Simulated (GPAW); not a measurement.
# Second-order optical response of GaN

Aim: the second-order susceptibility of GaN, which has no centre of inversion.

Method: DFT, PBE, plane-wave PAW (GPAW data sets), scalar-relativistic, independent-particle second-harmonic generation, in GPAW 26.7.0.

## Step 1: Set-up

The structure is cubic, space group F-43m (No. 216). Conventional cell: a = 4.507 Å, b = 4.507 Å, c = 4.507 Å, α = 90.00°, β = 90.00°, γ = 90.00°. Ga has 4 N at 1.95 Å nearest. N has 4 Ga at 1.95 Å nearest. Farther neighbours and most contacts between anions are not listed.

Structure file:

```
Ga N
1.0
     0.00000    2.25350    2.25350
     2.25350    0.00000    2.25350
     2.25350    2.25350    0.00000
Ga N
1 1
Direct
  0.00000 0.00000 0.00000
  0.25000 0.25000 0.25000
```

## Step 2: Ground state

First the ground state: is it a metal or has it a gap?

This step: DFT, PBE, plane-wave PAW (GPAW data sets), scalar-relativistic, ground state (GPAW 26.7.0).

gs.py

```python
from ase import Atoms
from ase.dft.bandgap import bandgap
from gpaw import GPAW, PW, FermiDirac

atoms = Atoms(['Ga', 'N'],
              cell=[[0.000000000000, 2.253500607500, 2.253500607500],
                    [2.253500607500, 0.000000000000, 2.253500607500],
                    [2.253500607500, 2.253500607500, 0.000000000000]],
              scaled_positions=[[0.000000000000, 0.000000000000, 0.000000000000],
                                [0.250000000000, 0.250000000000, 0.250000000000]],
              pbc=[True, True, True])
atoms.calc = GPAW(mode=PW(500), xc='PBE', kpts={'size': (9, 9, 9), 'gamma': True},
                  occupations=FermiDirac(0.05), maxiter=150, txt='gs.txt')
print('energy (eV)', atoms.get_potential_energy())
print('Fermi level (eV)', atoms.calc.get_fermi_level())
print('valence electrons', atoms.calc.get_number_of_electrons())
print('gap (eV)', bandgap(atoms.calc, output=None)[0])
print('direct gap (eV)', bandgap(atoms.calc, direct=True, output=None)[0])
atoms.calc.write('gs.gpw')
```

The run is started by

```sh
$ OMP_NUM_THREADS=1 python gs.py
```

Numbers of over 12 decimals in the logs are rounded to 6 here.

What it wrote:

```text
__  _  _
 | _ |_)|_||  |
 |__||  | ||/\| - 26.7.0

Versions:
  Python: 3.12.14
  ASE:    3.29.0
  Numpy:  2.5.5
  Scipy:  1.18.1
  Libxc:  7.0.0

Input parameters:
  mode=PW(ecut=500.0),
  kpts=MonkhorstPack(size=(9, 9, 9), gamma=True),
  maxiter=150,
  occupations=Occupations(name='fermi-dirac', width=0.05, fixmagmom=False),
  xc=XC(name='PBE')

Diagonalizing LCAO Hamiltonian
Converting LCAO to pw mode

           N
[...]
|          1 |         6.454 |     2.000 |
|          2 |         6.454 |     2.000 |
[...]
|          6 |        16.806 |     0.000 |
|          7 |        16.806 |     0.000 |

Gap: 1.709 eV
Transition (v -> c):
  (s=0, k=0, n=3, [0.00, 0.00, 0.00]) -> (s=0, k=0, n=4, [0.00, 0.00, 0.00])
No difference between direct/indirect transitions

--- standard output ---
energy (eV) -11.491721
Fermi level (eV) 7.332939
valence electrons 8.0
gap (eV) 1.708825
direct gap (eV) 1.708825
[key lines of the parts left out:]
Converged in 8 steps
Free energy:     -11.491721
dipole moment: (-12.585783, -12.585783, -12.585783)  # |e|*Ang
```

Elapsed: 4.1 s, on 1 thread of Arm Neoverse V2, shared host; peak memory 0.12 GiB.

This step gave:

| Quantity | Value |
| --- | --- |
| energy | -11.49 eV |
| Fermi energy | 7.333 eV |
| gap on the k-mesh | 1.709 eV |
| direct gap on the mesh | 1.709 eV |
| electrons | 8 |

There is a gap, 1.71 eV on this mesh (points off the mesh can give less).

## Step 3: Momentum matrix elements

First the matrix elements, on the mesh without point-group folding.

This step: DFT, PBE, plane-wave PAW (GPAW data sets), scalar-relativistic, bands at fixed density, momentum matrix elements (GPAW 26.7.0).

nlo.py

```python
from ase.dft.bandgap import bandgap
from gpaw import GPAW, FermiDirac
from gpaw.nlopt.matrixel import make_nlodata

calc = GPAW('gs.gpw').fixed_density(kpts={'size': (12, 12, 12), 'gamma': False}, nbands=22, convergence={'bands': 16},
                                    occupations=FermiDirac(0.001), symmetry={'point_group': False, 'time_reversal': True}, txt='nlo.txt')
print('gap (eV)', bandgap(calc, output=None)[0])
print('direct gap (eV)', bandgap(calc, direct=True, output=None)[0])
print('top band over the Fermi level (eV)', min(calc.get_eigenvalues(kpt=k)[15] for k in range(len(calc.get_ibz_k_points()))) - calc.get_fermi_level())
calc.write('nlo.gpw', mode='all')
make_nlodata('nlo.gpw', ni=0, nf=16).write('mml.npz')
```

The run is started by

```sh
$ OMP_NUM_THREADS=1 python nlo.py
```

What it wrote:

```text
Diagonalizing LCAO Hamiltonian
Converting LCAO to pw mode
convergence criteria:
- Maximum integral of absolute [eigenst]ate change: 4e-08 eV^2 / valence electron
maximum number of iterations: 150

SCF iterations
|iter     |      energy | eigst |  dens |
|iter:   1||             | +2.94 |       |
|iter:   2||             | +1.03 |       |
|iter:   3||             | -1.64 |       |
|iter:   4||             | -3.54 |       |
|iter:   5||             | -5.75 |       |
|iter:   6||             | -7.19 |       |
|iter:   7||             | -8.16c|       |
SCF steps: 7
  __  _  _
[...]
Versions:
  Python: 3.12.14
  ASE:    3.29.0
  Numpy:  2.5.5
  Scipy:  1.18.1
  Libxc:  7.0.0

Input parameters:
  mode=PW(ecut=500.0),
  convergence={'bands': 16},
  gpts=array([18, 18, 18]),
  kpts=MonkhorstPack(size=(12, 12, 12), gamma=False),
  maxiter=150,
  nbands=22,
  occupations=Occupations(name='fermi-dirac', width=0.001, fixmagmom=False),
  parallel={},
  symmetry=Symmetry(point_group=False),
  xc=XC(name='PBE')

--- standard output ---
gap (eV) 1.967457
direct gap (eV) 1.967457
top band over the Fermi level (eV) 26.412159
At least 0.02 GB of memory is required on master.
Calculating momentum matrix elements for spin channel 0.
6.663895s |----------------------------------------| Time: 3.151s
```

Elapsed: 2.3 min, on 1 thread; peak memory 0.48 GiB.

Read-outs, printed or worked out from the files:

- direct gap on the mesh: 1.967 eV

## Step 4: Second-harmonic generation

χ(2) couples two photons to one and vanishes in a crystal with a centre of inversion.

This step: DFT, PBE, plane-wave PAW (GPAW data sets), scalar-relativistic, independent-particle second-harmonic generation (GPAW 26.7.0).

shg.py

```python
import numpy as np
from gpaw.mpi import world
from gpaw.nlopt.basic import NLOData
from gpaw.nlopt.shg import get_shg

nlodata = NLOData.load('mml.npz', comm=world)
w = np.linspace(0.05, 6, 121)
for pol in ['xyz']:
    x = get_shg(nlodata, freqs=w, eta=0.05, pol=pol, eshift=0, gauge='lg', out_name=f'shg_{pol}.npy')
    np.savetxt(f'shg_{pol}.txt', np.c_[w, x[1].real * 1e12, x[1].imag * 1e12], fmt='%.5g', header='eV, Re and Im chi(2) in pm/V')
```

The run is started by

```sh
$ OMP_NUM_THREADS=1 python shg.py
```

What it wrote:

```text

--- standard output ---
Calculating SHG spectrum (in 1 cores).
Calculation in the lg gauge for element xyz.
At least 60.75 MB of memory is required.
26.197037s |----------------------------------------| Time: 12.891s
```

Elapsed: 14 s, on 1 thread; peak memory 0.1 GiB.

This step gave:

| Item | Value |
| --- | --- |
| largest chi(2) component at low energy | 23.09 pm/V |
| largest chi(2) at a resonance | 412.1 pm/V |

Table of |χ(2)(−2ω;ω,ω)|, xyz by pump photon energy:

pump photon energy (eV), |χ(2)(−2ω;ω,ω)|, xyz (pm/V) and a bar:
```
      0.2         23 
      0.4         25 
      0.6         27 
      0.8         34 #
      1.0         41 ##
      1.2         34 #
      1.4         21 
      1.6         21 
      1.8         21 
      2.0         22 
      2.2         24 
      2.4         24 
      2.6         43 ##
      2.8         51 ##
      3.0         53 ###
      3.2         68 ####
      3.4         59 ###
      3.6         60 ###
      3.8         68 ####
      4.0         55 ###
      4.2         69 ####
      4.4        128 ########
      4.6        405 ##############################
      4.8        190 #############
      5.0        201 ##############
      5.2        231 ################
      5.4        131 #########
      5.6        213 ###############
      5.8         89 #####
      6.0         55 ###
```

## Step 5: Results

| Quantity | Value |
| --- | --- |
| largest chi(2) component at low energy (second-harmonic generation, xyz) | 23.1 pm/V |

In words: The largest component at low energy is 23.1 pm/V; the highest resonance of the components run reaches 412 pm/V on the program's fine grid, a height that hangs on mesh and broadening. Heights and fine structure depend on the k-mesh and the broadening typed. These are independent-particle sums without local fields or excitons, and a gap that is too small makes χ(2) too large. Second-order sums converge slowly in k, and this mesh is coarse, so single components can be off by a large factor. Besides steps told in other documents, this task had 1 run with a known fault of program or setting; those not told in a step above aren't shown.

[Machine, clock and banner lines and Python warnings are left out of the logs.]

[Logs are printed without paths, hosts, clocks, repeated set-up lines and the standing remarks that a program may print on its own settings, such as how far it seeks lower states.]

[Hosts, paths, dates, database ids (printed as entryN), source tags and the programs' standing remarks are cut or masked in the printed files.]
